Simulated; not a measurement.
# Collinear magnetic orders of MnH2O2 (Pyrochroite)

Wanted: the moments of MnH2O2 (Pyrochroite) and the energy of each order that was tried.

Main program and level: unnamed code; PBE with U = 4 eV on Mn d; plane-wave spin-polarised DFT, collinear, PAW, self-consistent single point; PAW set soft_1.

Report form: the programs' logs are mostly left out.

**1. Starting point**

It takes space group P-3m1 (No. 164, trigonal). The conventional cell has a = 3.250 Å, b = 3.250 Å, c = 4.480 Å, α = 90.00°, β = 90.00°, γ = 120.00°. Nearest to Mn lie 6 O at 2.13 Å. Nearest to H lie 1 O at 0.99 Å. Nearest to O lie 1 H at 0.99 Å and 3 Mn at 2.13 Å. Farther neighbours and most contacts between anions are not listed.

**2. Order 1, typed as ferro +**

The first start has every moment pointing the same way.

input.yaml

```yaml
crystal:
  lattice:
    - [3.25, 0.0, 0.0]
    - [-1.625, 2.8145825623, 0.0]
    - [0.0, 0.0, 4.48]
  atoms:
    - { symbol: Mn, position: [0.0, 0.0, 0.0], spin: 4.5 }
    - { symbol: H, position: [0.3333333333, 0.6666666667, 0.446] }
    - { symbol: H, position: [0.6666666667, 0.3333333333, 0.554] }
    - { symbol: O, position: [0.3333333333, 0.6666666667, 0.226] }
    - { symbol: O, position: [0.6666666667, 0.3333333333, 0.774] }
magnetization:
  spin_polarized: true
kpoints:
  mp_grid: { grid: [8, 8, 8] }
hamiltonian:
  xc: pbe
  hubbard:
    sites: [{ species: Mn, l: d, u_eff: 4.0 }]
    projectors: ortho-atomic
  pseudopotentials: { kind: paw, paw: { folder: soft_1 } }
scf:
  occupations: { method: fermi_dirac, width: 0.05 }
checkpoint:
  write: ground.run
  compress: false
  write_wavefunctions: false
  write_every: 100000
```

On the command line:

```console
$ dft run input.yaml --threads 4 --pin off --max-ram 8192MiB --backend cpu --events-out ev --progress --plain --runs-dir out
```

Run time: 1.3 s. Hardware: 4 threads of Intel Xeon 6975P-C (Granite Rapids), shared host; peak memory 0.45 GiB.

Site moment by atom:

```tsv
atom	site moment (μB)
Mn1	4.20
H2	0.00
H3	0.00
O4	0.04
O5	0.04
```

The run ends ferromagnetic, with moments up to 4.20 μB.

**3. Order 2, typed as antiferro q=(0,1/2,1/2) +−**

Wavevectors q are in fractions of the reciprocal vectors of the first cell as typed.

Opposed moments come next; the k mesh has the same density, so that energies compare.

To compare like with like, the orbital state of the lowest run so far is carried over.

The cell is doubled to 10 atoms to hold this order.

input.yaml

```yaml
crystal:
  lattice:
    - [3.25, 0.0, 0.0]
    - [-3.25, 5.6291651246, 0.0]
    - [-1.625, 2.8145825623, 4.48]
  atoms:
    - { symbol: Mn, position: [0.0, 0.0, 0.0], spin: 4.5 }
    - { symbol: Mn, position: [0.0, 0.5, 0.0], spin: -4.5 }
    - { symbol: H, position: [0.3333333333, 0.1103333333, 0.446] }
    - { symbol: H, position: [0.3333333333, 0.6103333333, 0.446] }
    - { symbol: H, position: [0.6666666667, 0.8896666666, 0.554] }
    - { symbol: H, position: [0.6666666667, 0.3896666666, 0.554] }
    - { symbol: O, position: [0.3333333333, 0.2203333334, 0.226] }
    - { symbol: O, position: [0.3333333333, 0.7203333333, 0.226] }
    - { symbol: O, position: [0.6666666667, 0.7796666666, 0.774] }
    - { symbol: O, position: [0.6666666667, 0.2796666666, 0.774] }
magnetization:
  spin_polarized: true
kpoints:
  mp_grid: { grid: [8, 4, 8] }
hamiltonian:
  xc: pbe
  hubbard:
    occupation_matrices:
      a0_more:
        matrix:
          - [0.9952, 0.0, 0.0, 0.0, 0.0]
          - [0.0, 0.996, 0.0, 0.0, -0.0027]
          - [0.0, 0.0, 0.996, -0.0027, 0.0]
          - [0.0, 0.0, -0.0027, 0.9945, 0.0]
          - [0.0, -0.0027, 0.0, 0.0, 0.9945]
      a0_less:
        matrix:
          - [0.0136, 0.0, 0.0, 0.0, 0.0]
          - [0.0, 0.0696, 0.0, 0.0, 0.0359]
          - [0.0, 0.0, 0.0696, 0.0359, 0.0]
          - [0.0, 0.0, 0.0359, 0.0551, 0.0]
          - [0.0, 0.0359, 0.0, 0.0, 0.0551]
    sites:
      - { site: 0, l: d, u_eff: 4.0, starting_ns: [{ spin: up, occupation_matrix: a0_more }, { spin: down, occupation_matrix: a0_less }] }
      - { site: 1, l: d, u_eff: 4.0, starting_ns: [{ spin: up, occupation_matrix: a0_less }, { spin: down, occupation_matrix: a0_more }] }
    projectors: ortho-atomic
  pseudopotentials: { kind: paw, paw: { folder: soft_1 } }
scf:
  occupations: { method: fermi_dirac, width: 0.05 }
  lower_state_search: "off"
checkpoint:
  write: ground.run
  compress: false
  write_wavefunctions: false
  write_every: 100000
```

The job ended after 4.4 s (4 threads; peak memory 0.8 GiB).

Site moment by atom:

```tsv
atom	site moment (μB)
Mn1	4.19
Mn2	-4.19
H3	0.00
H4	0.00
H5	0.00
H6	0.00
O7	-0.01
O8	0.01
O9	-0.01
O10	0.01
```

The run ends antiferromagnetic, with moments up to 4.19 μB, 2.17 meV an atom below the first run in free energy.

**4. Start 3: antiferro q=(0,0,1/2) +−**

A self-consistent run from these starting moments shows which magnetic state they lead to.

The shells start from the occupation matrices of the lowest run so far, in the hope that the orders share one orbital state.

The cell is doubled to 10 atoms to hold this order.

This run holds the same structure in another cell (b 6.500 → 3.250 Å, c 5.535 → 8.960 Å, α 54.0 → 90.0°, β 107.1 → 90.0°).

input.yaml

```yaml
crystal:
  lattice:
    - [3.25, 0.0, 0.0]
    - [-1.625, 2.8145825623, 0.0]
    - [0.0, 0.0, 8.96]
  atoms:
    - { symbol: Mn, position: [0.0, 0.0, 0.0], spin: 4.5 }
    - { symbol: Mn, position: [0.0, 0.0, 0.5], spin: -4.5 }
    - { symbol: H, position: [0.3333333333, 0.6666666667, 0.223] }
    - { symbol: H, position: [0.3333333333, 0.6666666667, 0.723] }
    - { symbol: H, position: [0.6666666667, 0.3333333333, 0.277] }
    - { symbol: H, position: [0.6666666667, 0.3333333333, 0.777] }
    - { symbol: O, position: [0.3333333333, 0.6666666667, 0.113] }
    - { symbol: O, position: [0.3333333333, 0.6666666667, 0.613] }
    - { symbol: O, position: [0.6666666667, 0.3333333333, 0.387] }
    - { symbol: O, position: [0.6666666667, 0.3333333333, 0.887] }
magnetization:
  spin_polarized: true
kpoints:
  mp_grid: { grid: [8, 8, 4] }
hamiltonian:
  xc: pbe
  hubbard:
    occupation_matrices:
      a0_more:
        matrix:
          - [0.9948, 0.0, 0.0004, 0.0, 0.0]
          - [0.0, 0.9949, 0.0, 0.0, -0.0024]
          - [0.0004, 0.0, 0.9957, -0.0026, 0.0]
          - [0.0, 0.0, -0.0026, 0.9943, 0.0]
          - [0.0, -0.0024, 0.0, 0.0, 0.9944]
      a0_less:
        matrix:
          - [0.0144, 0.0, -0.0008, -0.0001, 0.0]
          - [0.0, 0.0725, 0.0, 0.0, 0.0354]
          - [-0.0008, 0.0, 0.0699, 0.0358, 0.0]
          - [-0.0001, 0.0, 0.0358, 0.0556, 0.0]
          - [0.0, 0.0354, 0.0, 0.0, 0.0552]
    sites:
      - { site: 0, l: d, u_eff: 4.0, starting_ns: [{ spin: up, occupation_matrix: a0_more }, { spin: down, occupation_matrix: a0_less }] }
      - { site: 1, l: d, u_eff: 4.0, starting_ns: [{ spin: up, occupation_matrix: a0_less }, { spin: down, occupation_matrix: a0_more }] }
    projectors: ortho-atomic
  pseudopotentials: { kind: paw, paw: { folder: soft_1 } }
scf:
  occupations: { method: fermi_dirac, width: 0.05 }
  lower_state_search: "off"
checkpoint:
  write: ground.run
  compress: false
  write_wavefunctions: false
  write_every: 100000
```

Wall time 2.4 s (4 threads); peak memory 0.74 GiB; 8.8 s of CPU time.

Site moment by atom:

```tsv
atom	site moment (μB)
Mn1	4.20
Mn2	-4.20
H3	0.00
H4	0.00
H5	0.00
H6	0.00
O7	0.03
O8	-0.03
O9	-0.03
O10	0.03
```

The run ends antiferromagnetic, with moments up to 4.20 μB, 0.474 meV an atom below the first run in free energy.

**5. Run 4 (antiferro q=(0,1/2,0) +−)**

The density is converged from the given moments; the state reached depends on that start.

The shells start from the occupation matrices of the lowest run so far, in the hope that the orders share one orbital state.

The cell is doubled to 10 atoms to hold this order.

This run holds the same structure in another cell (b 3.250 → 6.500 Å, c 8.960 → 4.480 Å).

input.yaml, the sections that differ from step 4:

```yaml
crystal:
  lattice:
    - [3.25, 0.0, 0.0]
    - [-3.25, 5.6291651246, 0.0]
    - [0.0, 0.0, 4.48]
  atoms:
    - { symbol: Mn, position: [0.0, 0.0, 0.0], spin: 4.5 }
    - { symbol: Mn, position: [0.0, 0.5, 0.0], spin: -4.5 }
    - { symbol: H, position: [0.3333333333, 0.3333333334, 0.446] }
    - { symbol: H, position: [0.3333333333, 0.8333333333, 0.446] }
    - { symbol: H, position: [0.6666666667, 0.1666666666, 0.554] }
    - { symbol: H, position: [0.6666666667, 0.6666666666, 0.554] }
    - { symbol: O, position: [0.3333333333, 0.3333333334, 0.226] }
    - { symbol: O, position: [0.3333333333, 0.8333333333, 0.226] }
    - { symbol: O, position: [0.6666666667, 0.1666666666, 0.774] }
    - { symbol: O, position: [0.6666666667, 0.6666666666, 0.774] }
kpoints:
  mp_grid: { grid: [8, 4, 8] }
# magnetization, hamiltonian, scf, checkpoint: as in step 4
```

The job ended after 5.9 s (4 threads; peak memory 0.81 GiB).

The run ends antiferromagnetic, with moments up to 4.19 μB, 2.24 meV an atom below the first run in free energy.

**6. Run 5 (antiferro q=(0,1/2,1/2) +−)**

The same order again, its shells started from the orbital state of the lowest run.

input.yaml

```yaml
crystal:
  lattice:
    - [3.25, 0.0, 0.0]
    - [-3.25, 5.6291651246, 0.0]
    - [-1.625, 2.8145825623, 4.48]
  atoms:
    - { symbol: Mn, position: [0.0, 0.0, 0.0], spin: 4.5 }
    - { symbol: Mn, position: [0.0, 0.5, 0.0], spin: -4.5 }
    - { symbol: H, position: [0.3333333333, 0.1103333333, 0.446] }
    - { symbol: H, position: [0.3333333333, 0.6103333333, 0.446] }
    - { symbol: H, position: [0.6666666667, 0.8896666666, 0.554] }
    - { symbol: H, position: [0.6666666667, 0.3896666666, 0.554] }
    - { symbol: O, position: [0.3333333333, 0.2203333334, 0.226] }
    - { symbol: O, position: [0.3333333333, 0.7203333333, 0.226] }
    - { symbol: O, position: [0.6666666667, 0.7796666666, 0.774] }
    - { symbol: O, position: [0.6666666667, 0.2796666666, 0.774] }
magnetization:
  spin_polarized: true
kpoints:
  mp_grid: { grid: [8, 4, 8] }
hamiltonian:
  xc: pbe
  hubbard:
    occupation_matrices:
      a0_more:
        matrix:
          - [0.9948, 0.0, 0.0004, 0.0, 0.0]
          - [0.0, 0.9949, 0.0, 0.0, -0.0025]
          - [0.0004, 0.0, 0.9957, -0.0026, 0.0]
          - [0.0, 0.0, -0.0026, 0.9944, 0.0]
          - [0.0, -0.0025, 0.0, 0.0, 0.9943]
      a0_less:
        matrix:
          - [0.0144, 0.0, -0.0009, -0.0002, 0.0]
          - [0.0, 0.0725, 0.0, 0.0, 0.0355]
          - [-0.0009, 0.0, 0.0699, 0.0358, 0.0]
          - [-0.0002, 0.0, 0.0358, 0.0555, 0.0]
          - [0.0, 0.0355, 0.0, 0.0, 0.0554]
    sites:
      - { site: 0, l: d, u_eff: 4.0, starting_ns: [{ spin: up, occupation_matrix: a0_more }, { spin: down, occupation_matrix: a0_less }] }
      - { site: 1, l: d, u_eff: 4.0, starting_ns: [{ spin: up, occupation_matrix: a0_less }, { spin: down, occupation_matrix: a0_more }] }
    projectors: ortho-atomic
  pseudopotentials: { kind: paw, paw: { folder: soft_1 } }
scf:
  occupations: { method: fermi_dirac, width: 0.05 }
  lower_state_search: "off"
checkpoint:
  write: ground.run
  compress: false
  write_wavefunctions: false
  write_every: 100000
```

Wall time 4.3 s (4 threads); peak memory 0.8 GiB.

The run ends antiferromagnetic, with moments up to 4.19 μB, 2.17 meV an atom below the first run in free energy.

It ends on the same state as the earlier run of this order.

**7. Run 6 (antiferro q=(0,0,1/2) +−)**

The same order again, its shells started from the orbital state of the lowest run.

input.yaml, the sections that differ from step 6:

```yaml
crystal:
  lattice:
    - [3.25, 0.0, 0.0]
    - [-1.625, 2.8145825623, 0.0]
    - [0.0, 0.0, 8.96]
  atoms:
    - { symbol: Mn, position: [0.0, 0.0, 0.0], spin: 4.5 }
    - { symbol: Mn, position: [0.0, 0.0, 0.5], spin: -4.5 }
    - { symbol: H, position: [0.3333333333, 0.6666666667, 0.223] }
    - { symbol: H, position: [0.3333333333, 0.6666666667, 0.723] }
    - { symbol: H, position: [0.6666666667, 0.3333333333, 0.277] }
    - { symbol: H, position: [0.6666666667, 0.3333333333, 0.777] }
    - { symbol: O, position: [0.3333333333, 0.6666666667, 0.113] }
    - { symbol: O, position: [0.3333333333, 0.6666666667, 0.613] }
    - { symbol: O, position: [0.6666666667, 0.3333333333, 0.387] }
    - { symbol: O, position: [0.6666666667, 0.3333333333, 0.887] }
kpoints:
  mp_grid: { grid: [8, 8, 4] }
# magnetization, hamiltonian, scf, checkpoint: as in step 6
```

It took 2.4 s on 4 threads; peak memory 0.74 GiB.

The run ends antiferromagnetic, with moments up to 4.20 μB, 0.474 meV an atom below the first run in free energy.

It ends on the same state as the earlier run of this order.

**8. Order 7, typed as ferro +**

The same order again, its shells started from the orbital state of the lowest run.

input.yaml

```yaml
crystal:
  lattice:
    - [3.25, 0.0, 0.0]
    - [-1.625, 2.8145825623, 0.0]
    - [0.0, 0.0, 4.48]
  atoms:
    - { symbol: Mn, position: [0.0, 0.0, 0.0], spin: 4.5 }
    - { symbol: H, position: [0.3333333333, 0.6666666667, 0.446] }
    - { symbol: H, position: [0.6666666667, 0.3333333333, 0.554] }
    - { symbol: O, position: [0.3333333333, 0.6666666667, 0.226] }
    - { symbol: O, position: [0.6666666667, 0.3333333333, 0.774] }
magnetization:
  spin_polarized: true
kpoints:
  mp_grid: { grid: [8, 8, 8] }
hamiltonian:
  xc: pbe
  hubbard:
    occupation_matrices:
      a0_more:
        matrix:
          - [0.9948, 0.0, 0.0004, 0.0, 0.0]
          - [0.0, 0.9949, 0.0, 0.0, -0.0025]
          - [0.0004, 0.0, 0.9957, -0.0026, 0.0]
          - [0.0, 0.0, -0.0026, 0.9944, 0.0]
          - [0.0, -0.0025, 0.0, 0.0, 0.9943]
      a0_less:
        matrix:
          - [0.0144, 0.0, -0.0009, -0.0002, 0.0]
          - [0.0, 0.0725, 0.0, 0.0, 0.0355]
          - [-0.0009, 0.0, 0.0699, 0.0358, 0.0]
          - [-0.0002, 0.0, 0.0358, 0.0555, 0.0]
          - [0.0, 0.0355, 0.0, 0.0, 0.0554]
    sites:
      - { site: 0, l: d, u_eff: 4.0, starting_ns: [{ spin: up, occupation_matrix: a0_more }, { spin: down, occupation_matrix: a0_less }] }
    projectors: ortho-atomic
  pseudopotentials: { kind: paw, paw: { folder: soft_1 } }
scf:
  occupations: { method: fermi_dirac, width: 0.05 }
  lower_state_search: "off"
checkpoint:
  write: ground.run
  compress: false
  write_wavefunctions: false
  write_every: 100000
```

It took 2.2 s on 4 threads; peak memory 0.54 GiB; 8 s of CPU time.

The run ends ferromagnetic, with moments up to 4.20 μB.

It ends on the same state as the earlier run of this order.

**9. Ranking**

Lowest of the starts tried; no proof of the ground state. Ranking, by row:

```tsv
typed order	final state	order kept	energy over the lowest (meV an atom)	energy (meV a magnetic atom)	largest moment (μB)	net moment (μB a cell)	atoms
antiferro q=(0,1/2,0) +-	antiferromagnetic	yes	0	0	4.19	0	10
antiferro q=(0,1/2,1/2) +-	antiferromagnetic	yes	0.077	0.383	4.191	0	10
antiferro q=(0,0,1/2) +-	antiferromagnetic	yes	1.77	8.852	4.198	0	10
ferro +	ferromagnetic	yes	2.244	11.22	4.199	5	5
```

**10. Do the couplings give these energies?**

Couplings from a run on the lowest state (constrained moments), the nearest shells, then any above a tenth of the largest J:

```tsv
pair	distance (Å)	mean J (meV)	range within the shell (meV)
Mn–Mn	3.25	-1.73	2.1
Mn–Mn	4.48	0.00754	0
Mn–Mn	5.53	-0.0355	0.018
Mn–Mn	5.63	-0.00878	0.0055
Mn–Mn	6.50	-0.125	0.0054
Mn–Mn	7.19	-0.0516	0.098
Mn–Mn	7.89	-0.00142	0
Mn–Mn	8.60	1.4e-4	0
```

With E = −Σ J e·e over ordered pairs, summed pair by pair out to 11.26 Å, the orders cost (meV a magnetic atom):

```tsv
typed order	self-consistent	from the couplings
antiferro q=(0,1/2,0) +-	0.0	0.0
antiferro q=(0,1/2,1/2) +-	0.4	0.9
antiferro q=(0,0,1/2) +-	8.9	18.9
ferro +	11.2	21.1
```

**11. What came out**

| Property | Result |
| --- | --- |
| lowest state found | antiferromagnetic (typed antiferro q=(0,1/2,0) +−) |
| largest site moment in that state | 4.19 μB |
| net moment a cell in that state | 0 μB |
| next state | antiferromagnetic, 0.383 meV a magnetic atom higher |

Of the runs that finished, the antiferromagnetic state from the start «antiferro q=(0,1/2,0) +−» lies lowest, with moments up to 4.19 μB, 0.38 meV a magnetic atom below the next, another antiferromagnetic state. The two lowest states lie so close that the mesh, the functional or spin–orbit coupling could swap them. The moments on Mn change by no more than 1 % between the orders, so they keep their size. The couplings rank the orders as the self-consistent runs do; the largest miss is 10.1 meV, on an order at 8.85 meV.

**Limits.** Only 4 distinct collinear end states were compared; further patterns, canted and longer-period orders are not in the ranking. The cell is a database entry; whether it is the phase that this substance takes at low temperature was not checked, so the results belong to this structure alone. The program's own search for lower states was off in the run that this rests on.

[Logs and program files are shortened in this print: banners, set-up blocks, solver, clock and traceback lines can be left out without a mark of their own.]

[Logs are printed without paths, hosts, clocks, repeated set-up lines and the standing remarks that a program may print on its own settings, such as how far it seeks lower states.]

[Hosts, paths, dates, database ids (printed as entryN), source tags and the programs' standing remarks are cut or masked in the printed files.]

[Where a cell is said to come from a database of computed structures, the database is the Materials Project.]
